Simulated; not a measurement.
## A convergence test on Cs2SnBr6 (Fm-3m): k mesh of the hybrid

Aim: see how gap, energy and time of Cs2SnBr6 (Fm-3m) follow the k mesh of the hybrid.

Main program and level: unnamed code; DFT, HSE06, plane waves, PAW.

### Step 1. Set-up

It takes space group Fm-3m (No. 225, cubic). Conventional cell: a = 10.827 Å, b = 10.827 Å, c = 10.827 Å, α = 90.00°, β = 90.00°, γ = 90.00°. Nearest to Cs lie 12 Br at 3.83 Å. Nearest to Sn lie 6 Br at 2.61 Å. Nearest to Br lie 1 Sn at 2.61 Å and 4 Cs at 3.83 Å. Farther neighbours and most contacts between anions are not listed.

Geometry: measured lattice cell, ions relaxed with LDA; the structure entry is the Materials Project's. The runs that relaxed it are not among those shown. Spin-orbit coupling is left out unless a step names it. The default PAW set here is soft_2. Its files were made with PBE.

### Step 2. k mesh of the hybrid: 2×2×2

Input file input.yaml:

```yaml
crystal:
  lattice:
    - [0.0, 5.41325, 5.41325]
    - [5.41325, 0.0, 5.41325]
    - [5.41325, 5.41325, 0.0]
  atoms:
    - { symbol: Cs, position: [0.75, 0.75, 0.75] }
    - { symbol: Cs, position: [0.25, 0.25, 0.25] }
    - { symbol: Sn, position: [0.0, 0.0, 0.0] }
    - { symbol: Br, position: [0.2414846498, 0.2414846498, 0.7585153502] }
    - { symbol: Br, position: [0.7585153502, 0.7585153502, 0.2414846498] }
    - { symbol: Br, position: [0.7585153502, 0.2414846498, 0.2414846498] }
    - { symbol: Br, position: [0.2414846498, 0.7585153502, 0.2414846498] }
    - { symbol: Br, position: [0.2414846498, 0.7585153502, 0.7585153502] }
    - { symbol: Br, position: [0.7585153502, 0.2414846498, 0.7585153502] }
kpoints:
  mp_grid: { grid: [2, 2, 2] }
  band_path:
    path:
      - [0.0, 0.0, 0.0]
      - [0.5, 0.0, 0.5]
      - [0.625, 0.25, 0.625]
      - [0.375, 0.375, 0.75]
      - [0.5, 0.5, 0.5]
      - [0.5, 0.25, 0.75]
    npoints: 1
hamiltonian:
  xc: hse06
scf:
  occupations: { method: fixed }
  n_extra_bands: 7
output:
  eigenvalues: true
```

On the command line:

```bash
> dft run input.yaml --threads 24 --pin off --max-ram 82944MiB --backend cuda --events-out ev --progress --plain --runs-dir out --devices 1 --max-vram 78GiB
```

Numbers of over 12 decimals in the logs are rounded to 6 here.

The log of the run:

```text
scf.n_extra_bands = 7 over 37 filled bands (N_el = 74.0): the run solves 44 bands
GPUs: using 1 of 1 available (devices: 1).
Engine: dft, aarch64-unknown-linux-gnu
Pseudopotentials: kind: paw
Pseudopotential: Cs, paw, valence charge 9, recommended cutoff 420 eV (normal), Cs.paw
Pseudopotential: Sn, paw, valence charge 14, recommended cutoff 420 eV (normal), Sn.paw
Pseudopotential: Br, paw, valence charge 7, recommended cutoff 420 eV (normal), Br.paw
Functional definition: HSE06
  parameter a = 0.25
  parameter omega = 0.11/bohr
  exchange = pbe_x - a*pbe_x_sr(omega) + a*exact_x_sr(omega)
  correlation = pbe_c
davidson cushion auto → on  (no smearing: the cushion is to keep the highest requested band from converging to the state above it; pin scf.eigensolver.cushion to override)
[...]
Crystal: 9 atoms, lattice volume = 317.252 Å³
Basis set: ecut = 420 eV, 6183 PW (Γ)
Bands: 44, of which v1, the nominal top of the filled ones, is band 37 counted from 1 (36 counted from 0)
Symmetry: 48 space group operations
Space group: Fm-3m (ITA 225), of the structure as read, at distance tolerance 6.8e-5 Å
k-points: 3 of 8
Non-local potential: Cs, projectors of the file, l = 0: 3, l = 1: 2, l = 2: 2, l = 3: 2
Non-local potential: Sn, projectors of the file, l = 0: 2, l = 1: 2, l = 2: 2, l = 3: 2
Non-local potential: Br, projectors of the file, l = 0: 2, l = 1: 2, l = 2: 2
PAW form: soft (Blöchl's): semilocal exchange-correlation on the pseudo side does not see the compensation charge
PAW frozen core: Cs, regenerated for the run's functional, and the local potential with it (the file was generated under x = pbe(κ = 0.804, μ = 0.219515), c = pbe(β = 0.066725))
PAW frozen core: Sn, regenerated for the run's functional, and the local potential with it (the file was generated under x = pbe(κ = 0.804, μ = 0.219515), c = pbe(β = 0.066725))
PAW frozen core: Br, regenerated for the run's functional, and the local potential with it (the file was generated under x = pbe(κ = 0.804, μ = 0.219515), c = pbe(β = 0.066725))
PAW one-centre angular grid: Cs, 194 points (default); XC on 96 Gauss nodes
PAW one-centre angular grid: Sn, 590 points (default); XC on 64 Gauss nodes
PAW one-centre angular grid: Br, 110 points (default); XC on 64 Gauss nodes
Initial density: superposition of atomic densities (neutral atoms: chi_scale 0, normalization atom), corrected by the library's trained network
Initial wavefunctions: pseudopotential atomic-orbital guess
[...]
Functional: x = pbe(κ = 0.804, μ = 0.219515), c = pbe(β = 0.066725), warm-up for x = pbe(κ = 0.804, μ = 0.219515) + 0.25 (exact − pbe) at short range (hse, ω = 0.207870 Å⁻¹), c = pbe(β = 0.066725); HSE06 as pw.x's `hse` composes it (authors' and Libxc's form: `xc: wpbeh`)
SCF iter   1: F=—  HF=-34075.923045 eV  |F-HF|=—  |Δ(HF+E_count)|=         —  Δρ=1.15e-3  dr2=5.26e-3  ethr=1.77e-3  ⟨swp⟩=19.3  Hψ=655  notcnv=1
preconditioner: auto → none  [insulator: Δε(μ)=1.400 eV  Ē_g=10.573 eV  n_scr=58 (ndim 8)  ℏωp=16.1 eV  f_vac=0.023]
SCF iter   2: F=—  HF=-34075.926908 eV  |F-HF|=—  |Δ(HF+E_count)|=   3.86e-3  Δρ=4.07e-4  dr2=1.03e-3  ethr=7.11e-6  ⟨swp⟩=7.7  Hψ=547  notcnv=0  defer=2
[...]
SCF iter   4: F=-34075.926926 eV  HF=-34075.926914 eV  |F-HF|=1.19e-5  |Δ(HF+E_count)|=   2.27e-5  Δρ=1.09e-4  dr2=3.57e-5  ethr=3.27e-7  ⟨swp⟩=4.3  Hψ=330  notcnv=0  defer=2
SCF 1 stopped early in 4 iterations: F = -34075.926926 eV  dr2 = 3.57e-5
  greatest PAW one-centre occupation: 0.993 electrons in one spin orbital (limit 2), on the Sn atom at site 2 (counted from 0), in its partial waves of l = 2
[...]
Exchange kernel: α = 0.2500, screened, ω = 0.2079 Å⁻¹, Wigner–Seitz truncation, v(0) = 1019.9205 eV·Å³, q-mesh 2×2×2, nearest image of the exchange supercell L = 15.31 Å, pair-density grid 27×27×27, without the augmentation charges, whose exchange is taken in its separable form by FFT convolution over the k-point mesh (sized by the pseudopotential files, 45×45×45 at the most), smooth part of the exact exchange by density-matrix convolution in up to 2.15 GiB of GPU memory as planned if the GPU has room (build and FFT work areas not counted)
Frozen-core exchange: fock
SCF iter   1: F=—  HF=-34101.730664 eV  |F-HF|=—  |Δ(HF+E_count)|=         —  Δρ=3.87e-3  dr2=4.45e-2  ethr=4.82e-7  ⟨swp⟩=11.3  Hψ=858  notcnv=0
preconditioner: auto → none  [insulator: Δε(μ)=2.508 eV  Ē_g=12.136 eV  n_scr=58 (ndim 8)  ℏωp=16.1 eV  f_vac=0.023]
SCF iter   2: F=—  HF=-34101.719324 eV  |F-HF|=—  |Δ(HF+E_count)|=   1.13e-2  Δρ=1.73e-3  dr2=1.30e-2  ethr=4.82e-7  ⟨swp⟩=7.0  Hψ=544  notcnv=0
[...]
SCF iter   7: F=-34101.731672 eV  HF=-34101.731672 eV  |F-HF|=1.99e-8  |Δ(HF+E_count)|=   7.49e-6  Δρ=1.06e-5  dr2=4.41e-7  ethr=1.23e-8  ⟨swp⟩=4.7  Hψ=382  notcnv=0
SCF 2 stopped early in 7 iterations: F = -34101.731672 eV  dr2 = 4.41e-7
hybrid outer 1: dexx = +1.878e-2 eV, tail = 8.15e-5 eV
[...]
Exchange kernel: α = 0.2500, screened, ω = 0.2079 Å⁻¹, Wigner–Seitz truncation, v(0) = 1019.9205 eV·Å³, q-mesh 2×2×2, nearest image of the exchange supercell L = 15.31 Å, pair-density grid 27×27×27, without the augmentation charges, whose exchange is taken in its separable form by FFT convolution over the k-point mesh (sized by the pseudopotential files, 45×45×45 at the most), smooth part of the exact exchange by density-matrix convolution in up to 2.15 GiB of GPU memory as planned if the GPU has room (build and FFT work areas not counted)
Frozen-core exchange: fock
SCF iter   1: F=—  HF=-34101.732992 eV  |F-HF|=—  |Δ(HF+E_count)|=         —  Δρ=2.92e-5  dr2=1.03e-6  ethr=5.51e-7  ⟨swp⟩=4.0  Hψ=341  notcnv=0
[...]
SCF iter   2: F=—  HF=-34101.732993 eV  |F-HF|=—  |Δ(HF+E_count)|=   1.39e-6  Δρ=1.35e-5  dr2=3.39e-7  ethr=1.33e-9  ⟨swp⟩=5.3  Hψ=529  notcnv=0
iter 3 solved again at ethr=2.63e-11 eV; its pass at ethr=4.01e-10 eV (dr2=1.95e-8 eV) is discarded
SCF iter   3: F=-34101.732993 eV  HF=-34101.732993 eV  |F-HF|=8.42e-9  |Δ(HF+E_count)|=   9.49e-8  Δρ=2.61e-6  dr2=5.88e-8  ethr=2.63e-11  ⟨swp⟩=2.7  Hψ=707  notcnv=0
SCF 3 converged in 3 iterations: F = -34101.732993 eV  dr2 = 5.88e-8
hybrid outer 2: dexx = +8.421e-7 eV, tail = 1.44e-7 eV, Δε = 3.67e-3 eV (about 1.75e-4 eV left of the loop's levels)
the search or the solves at the SCF's close seem to have found levels that the self-consistency loop had missed (the run counts 1). By its estimate they hold under 1e-12 electrons; where the run keeps them, the occupations were computed again with them
[...]
NSCF: frozen V_eff on 6 k-points
hybrid SCF converged: 2 outer / 10 inner (+4 warm-up), last move |dexx| = 8.42e-7 eV, tail = 1.44e-7 eV
Stability not checked: this state was not tested for a lower state beside it, because the functional holds exact exchange (a hybrid, or Hartree-Fock), whose exchange loop this test does not read (fock_operator; see scf.lower_state_search)
Free energy (F): -34101.732994 eV
Frozen-core exchange: fock
Harris-Foulkes:  -34101.732994 eV  (|F-HF|=8.42e-9)
Internal energy: -34101.732994 eV  (E = F + TS)
E sigma→0 (E₀):  -34101.732994 eV
Fermi energy:    2.060742 eV
--- Per-component energies (eV) ---
  E_band       = -466.375880
  E_kinetic    = 1272.124758
  E_local      = -3583.588939  (includes V_loc(G=0)·N_el)
  E_nonlocal   = 449.863417
  E_hartree    = 1473.981051
  E_xc         = -1828.767483
  E_vxc        = -778.048163  (∫ρ·V_xc dr)
  E_exx        = -148.420554  (= α·E_x^exact, valence–valence)
  E_paw        = -28122.794014  (= ΣΔE_a)
  E_vpaw       = -477.841065  (= ΣTr[D̂ρ^β])
  E_aug_tail   = -0.000004  (compensation charges beyond the density's cutoff)
  E_ewald      = -3611.895190
  E_core_change = -2.236035  (= ΣΔE_core)
  E_smearing   = -0.000000  (= −TS)
  E_closure    = -0.000000  (closes the sum)
  Σ components = -34101.732994   (vs F -34101.732994, Δ=0.00e0)
--- Band table (eV) ---
  k-point 0: bands = [... 33 lower, 1.6769, 2.0607, 2.0607, 2.0607, 4.5480, 8.4414, 8.5757, 8.5757, ... 3 higher]
  k-point 1: bands = [... 33 lower, 1.6257, 1.7570, 1.8447, 1.8447, 5.5127, 8.2335, 9.7262, 9.8777, ... 3 higher]
  k-point 2: bands = [... 33 lower, 1.4091, 1.4091, 1.5406, 2.0399, 5.7990, 9.4477, 9.4477, 9.7761, ... 3 higher]
```

It took 4.8 s on 1 × NVIDIA GB200 (shared by 2 runs) with 24 threads of Arm Neoverse V2, shared host; peak memory 1.3 GiB.

The column dr2 measures how far the density is from self-consistency, as an energy; F and HF (Harris–Foulkes) agree once it is small.

This step gave:

- gap: 2.487 eV
- valence top at: Γ
- conduction bottom at: Γ
- least direct gap: 2.487 eV
- exact-exchange fraction: 0.25

The gap is direct, at Γ.

### Step 3. k mesh of the hybrid: 4×4×4

input.yaml: that of step 2 with these lines changed.

```diff
@@ -16,3 +16,3 @@
 kpoints:
-  mp_grid: { grid: [2, 2, 2] }
+  mp_grid: { grid: [4, 4, 4] }
   band_path:
```

The log of the run:

```text
[...]
GPUs: using 1 of 1 available (devices: 1).
[...]
Crystal: 9 atoms, lattice volume = 317.252 Å³
Basis set: ecut = 420 eV, 6183 PW (Γ)
Bands: 44, of which v1, the nominal top of the filled ones, is band 37 counted from 1 (36 counted from 0)
[... 1 set-up line as in the run before ...]
[...]
k-points: 8 of 64
[...]
E sigma→0 (E₀):  -34101.810982 eV
Fermi energy:    2.052886 eV
[...]
--- Band table (eV; the first three rows and the last of 8) ---
  k-point 0: bands = [... 33 lower, 1.6712, 2.0529, 2.0529, 2.0529, 4.5355, 8.4355, 8.5677, 8.5677, ... 3 higher]
  k-point 1: bands = [... 33 lower, 1.6644, 1.9043, 1.9043, 1.9336, 5.0254, 8.4565, 9.0051, 9.1690, ... 3 higher]
  k-point 2: bands = [... 33 lower, 1.6185, 1.7484, 1.8378, 1.8378, 5.5050, 8.2248, 9.7210, 9.8722, ... 3 higher]
  k-point 7: bands = [... 33 lower, 1.4099, 1.5219, 1.7336, 1.7336, 5.8108, 9.2875, 9.7120, 9.7120, ... 3 higher]
[key lines of the parts left out:]
Free energy (F): -34101.810982 eV
```

Wall time 8.5 s (1 × NVIDIA GB200 (shared by 2 runs) with 24 threads); peak memory 1.9 GiB.

This step gave:

```yaml
gap: 2.483 eV
valence_top_at: Γ
conduction_bottom_at: Γ
least_direct_gap: 2.483 eV
```

The gap is 2.483 eV, −0.005 eV from the run before at this level.

### Step 4. The series

Differences are against the last row; a negative gap means that bands overlap, and a run with a band path holds that path's time. Times are wall times on 1 × NVIDIA GB200 (shared by 2 runs) with 24 threads of Arm Neoverse V2, shared host, good to a factor of about two.

```
k mesh of the hybrid  gap (eV)  direct gap (eV)  gap error (eV)  energy error (meV/atom)  irreducible k   time
               2×2×2     2.487            2.487          +0.005                     +8.7              3  4.8 s
               4×4×4     2.483            2.483          +0.000                     +0.0              8  8.5 s
```

### Step 5. Outcome

```yaml
2x2x2: 2.487 eV
4x4x4: 2.483 eV
```

In words: The gap holds to 0.02 eV from 2×2×2 on, the cheapest setting tried. At 2×2×2 the gap is off by +0.005 eV and the energy by +9 meV/atom. The gap is read over the mesh and added points near the edges, so meshes differ mainly through the density and, for a hybrid, the exchange operator.

[Paths, hosts, dates, memory and timing lines, banners, echoed tables and standing remarks are left out of the program output.]

[Logs are printed without paths, hosts, clocks, repeated set-up lines and the standing remarks that a program may print on its own settings, such as how far it seeks lower states.]

[Runs of the session that timed out or met a known fault of the program may be left out.]

[Cells called generated may have been cut or substituted from an entry of the Crystallography Open Database or the Materials Project.]

[Hosts, paths, dates, database ids (printed as entryN), source tags and the programs' standing remarks are cut or masked in the printed files.]
